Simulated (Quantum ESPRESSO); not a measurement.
# TiRu (Pm-3m): the Ti K absorption edge, part 2 of 2

Aim: the near-edge shape at the Ti K edge of TiRu (Pm-3m), and what the core hole does to it.

Quantum ESPRESSO 7.5; X-ray absorption near-edge structure, plane-wave PAW LDA, one-electron final states by a Lanczos continued fraction.

So far. Step 8 (Spectrum with XCH, Ti atom 2): Main maxima below 30 eV (height): 1.6 eV (0.44), 7.0 eV (0.71), 12.6 eV (1.79), 13.9 eV (1.84), 15.5 eV (1.49), 17.9 eV (2.16), 19.2 eV (1.73) and 24.6 eV (1.49). A K edge sees empty p states. The first eV above the zero hold little dipole weight, as the lowest empty bands are of d character; the main edge, of 4p character, rises through 0.6 near 9 eV above the zero. Step 8 (Spectrum with XCH, Ti atom 2): The total-energy difference is 4971.32 eV.

## Step 13: Supercell with XCH, Ti atom 2

A test of how far the result depends on this setting.

Changed against the first core-hole run: cutoff (Ry) to 75 and density cutoff (Ry) to 600.

Input file scf.in:

```
&control
   calculation='scf', prefix='x', pseudo_dir='../pp', outdir='tmp', tprnfor=.true.
/
&system
   ibrav=0, nat=16, ntyp=3, nbnd=100
   ecutwfc=75, ecutrho=600
   occupations='smearing', smearing='mv', degauss=0.015
/
&electrons
   conv_thr=1.6e-07, electron_maxstep=120
   mixing_beta=0.5
/
ATOMIC_SPECIES
Ru 1.0 Ru.lda-spn-kjpaw.UPF
Ti0 1.0 Ti.lda-nx-kjpaw-1sch.UPF
Ti 1.0 Ti.lda-nx-kjpaw.UPF
CELL_PARAMETERS angstrom
  6.13400000 0.00000000 0.00000000
  0.00000000 6.13400000 0.00000000
  0.00000000 0.00000000 6.13400000
ATOMIC_POSITIONS crystal
Ru   0.00000000 0.00000000 0.00000000
Ru   0.00000000 0.00000000 0.50000000
Ru   0.00000000 0.50000000 0.00000000
Ru   0.50000000 0.00000000 0.00000000
Ru   0.00000000 0.50000000 0.50000000
Ru   0.50000000 0.00000000 0.50000000
Ru   0.50000000 0.50000000 0.00000000
Ru   0.50000000 0.50000000 0.50000000
Ti0  0.25000000 0.25000000 0.25000000
Ti   0.25000000 0.25000000 0.75000000
Ti   0.25000000 0.75000000 0.25000000
Ti   0.75000000 0.25000000 0.25000000
Ti   0.25000000 0.75000000 0.75000000
Ti   0.75000000 0.25000000 0.75000000
Ti   0.75000000 0.75000000 0.25000000
Ti   0.75000000 0.75000000 0.75000000
K_POINTS automatic
4 4 4 0 0 0
```

Started as:

```
OMP_NUM_THREADS=1 mpirun --oversubscribe --bind-to none -np 4 pw.x -nk 4 -in scf.in > scf.out
```

The job ended after 5 min (4 MPI ranks of Arm Neoverse V1, shared host; peak memory 0.69 GiB).

Energy with the hole: -1165928.610 eV, cores included.

## Step 14: Spectrum with XCH, Ti atom 2

Changed against the first core-hole run: cutoff (Ry) to 75 and density cutoff (Ry) to 600.

Input file xspectra.in:

```
&input_xspectra
   calculation='xanes_dipole', edge='K'
   prefix='x', outdir='tmp', xiabs=2, xe0=16.1044
   xonly_plot=.false., x_save_file='xanes.sav'
   xniter=3000, xcheck_conv=20, xerror=0.005
   xcoordcrys=.false., xepsilon(1)=1, xepsilon(2)=0, xepsilon(3)=0
/
&plot
   xnepoint=413, xemin=-10, xemax=45, terminator=.true., cut_occ_states=.true.
   xgamma=0.4
/
&pseudos
   filecore='../Ti.wfc'
/
&cut_occ
   cut_desmooth=0.1, cut_stepl=0.05, cut_stepu=0.05, cut_ierror=1e-5
/
4 4 4 0 0 0
```

Started as:

```
OMP_NUM_THREADS=1 mpirun --oversubscribe --bind-to none -np 4 xspectra.x -nk 4 -in xspectra.in > xspectra.out
```

It took 4.7 min on 4 MPI ranks; peak memory 0.44 GiB.

```tsv
E (eV)	first run	this run
-2.0	0.03	0.03
-1.0	0.05	0.05
0.0	0.18	0.18
1.0	0.39	0.39
2.0	0.42	0.42
3.0	0.30	0.30
4.0	0.48	0.48
5.0	0.58	0.58
6.0	0.60	0.60
7.0	0.70	0.70
8.0	0.44	0.44
9.0	0.66	0.66
10.0	0.84	0.84
11.0	1.36	1.36
12.0	1.38	1.38
13.0	1.52	1.52
14.0	1.82	1.82
15.0	1.32	1.32
16.0	1.10	1.10
17.0	1.66	1.65
18.0	2.15	2.15
19.0	1.60	1.60
20.0	1.16	1.16
21.0	0.90	0.90
22.0	0.85	0.85
23.0	0.89	0.89
24.0	1.02	1.02
25.0	1.30	1.29
26.0	1.21	1.20
27.0	1.13	1.13
28.0	1.11	1.12
29.0	0.98	0.98
30.0	0.81	0.80
31.0	1.15	1.14
32.0	1.19	1.19
```

Against the first run the r.m.s. difference is 0 %. The highest intensity below 24 eV stays at 17.9 eV.

The photon energy of the zero moves by +0.00 eV.

## Step 15: What the core hole does

Both curves are counted from their own zero, so only the shift of weight within the empty states shows.

```tsv
E (eV)	no hole	XCH
-2.0	0.03	0.03
-1.0	0.06	0.05
0.0	0.21	0.18
1.0	0.35	0.39
2.0	0.52	0.42
3.0	0.33	0.30
4.0	0.41	0.48
5.0	0.63	0.58
6.0	0.66	0.60
7.0	0.71	0.70
8.0	0.49	0.44
9.0	0.54	0.66
10.0	0.69	0.84
11.0	1.26	1.36
12.0	1.15	1.38
13.0	1.69	1.52
14.0	1.61	1.82
15.0	1.47	1.32
16.0	1.43	1.10
17.0	1.31	1.66
18.0	1.97	2.15
19.0	1.68	1.60
20.0	1.55	1.16
21.0	0.97	0.90
22.0	1.00	0.85
23.0	1.00	0.89
24.0	0.81	1.02
25.0	1.45	1.30
26.0	1.24	1.21
27.0	1.06	1.13
28.0	1.35	1.11
29.0	1.03	0.98
30.0	0.82	0.81
31.0	0.94	1.15
32.0	1.08	1.19
```

With each curve scaled to its own mean, the area from −2 to 6 eV with the hole is 2.7 against 2.9, and the centre of weight from −1 to 20 eV moves by -0.1 eV (first and strongest maxima below 20 eV: 1.7 eV (0.53), 7.4 eV (0.73), 14.3 eV (1.76), 18.4 eV (2.27) and 19.5 eV (1.85) without the hole, 1.6 eV (0.44), 7.0 eV (0.71), 12.6 eV (1.79), 13.9 eV (1.84) and 17.9 eV (2.16) with it); the shape changes all the same, by 16 % r.m.s.

## Step 16: Results

| Property | Result |
| --- | --- |
| absorber and edge | Ti K, atom 2 of the ground-state input (counted from 1) |
| surroundings | 8 Ru at 2.66 Å and 6 Ti at 3.07 Å (cube and octahedron, as in bcc, site symmetry m-3m) |
| highest intensity below 24 eV | 17.9 eV above the zero, height 2.16 |
| photon energy of the zero, with the added terms | 4948.6 eV (raw 4971.3 eV; LDA puts this hole about 13 eV below PBE, itself good to a few eV) |

The Ti K edge of atom 2, with 8 Ru at 2.66 Å and 6 Ti at 3.07 Å (cube and octahedron, as in bcc, site symmetry m-3m), has its highest intensity of the first 24 eV at 17.9 eV above the zero, near 4967 eV in photon energy (LDA puts this hole about 13 eV below PBE, itself good to a few eV), 2.2 times the mean level of the first 20 eV (Lorentzian half width 0.4 eV). With each curve scaled to its own mean, the area from −2 to 6 eV with the hole is 2.7 against 2.9, and the centre of weight from −1 to 20 eV moves by -0.1 eV (first and strongest maxima below 20 eV: 1.7 eV (0.53), 7.4 eV (0.73), 14.3 eV (1.76), 18.4 eV (2.27) and 19.5 eV (1.85) without the hole, 1.6 eV (0.44), 7.0 eV (0.71), 12.6 eV (1.79), 13.9 eV (1.84) and 17.9 eV (2.16) with it); the shape changes all the same, by 16 % r.m.s. The quadrupole part peaks at 0.5 eV with 1.6 % of the dipole spectrum's mean level. Changing the cutoff (Ry) to 75 and density cutoff (Ry) to 600 alters the shape by 0 % r.m.s., so this setting is converged. The strongest dipole feature below the main edge lies at 7.0 eV (height 0.71); the site has an inversion centre, so it comes from p states mixed with the neighbours' empty states, not from local p–d mixing. Quadrupole 1s→3d transitions, which feed the pre-edge, are not in the dipole spectrum. The holes are only 6.1 Å apart, so the shape is probably not converged with cell size; no larger cell was run here. Lifetime broadening is put in by hand, and intensities beyond about 20 eV depend on it and on the partial waves. The structure is a published determination, not relaxed.

[Logs are printed without paths, hosts, clocks, repeated set-up lines and the standing remarks that a program may print on its own settings, such as how far it seeks lower states.]

[Hosts, paths, dates, database ids (printed as entryN), source tags and the programs' standing remarks are cut or masked in the printed files.]

[Lists of maxima count a maximum above −3 eV only where it reaches 4 % of the highest in the window and stands out from its surroundings by 2 % of it (1.5 % where it reaches 55 %); shoulders and weaker maxima are passed over, and of the rest the first, up to two pre-edge ones and the few strongest are named.]
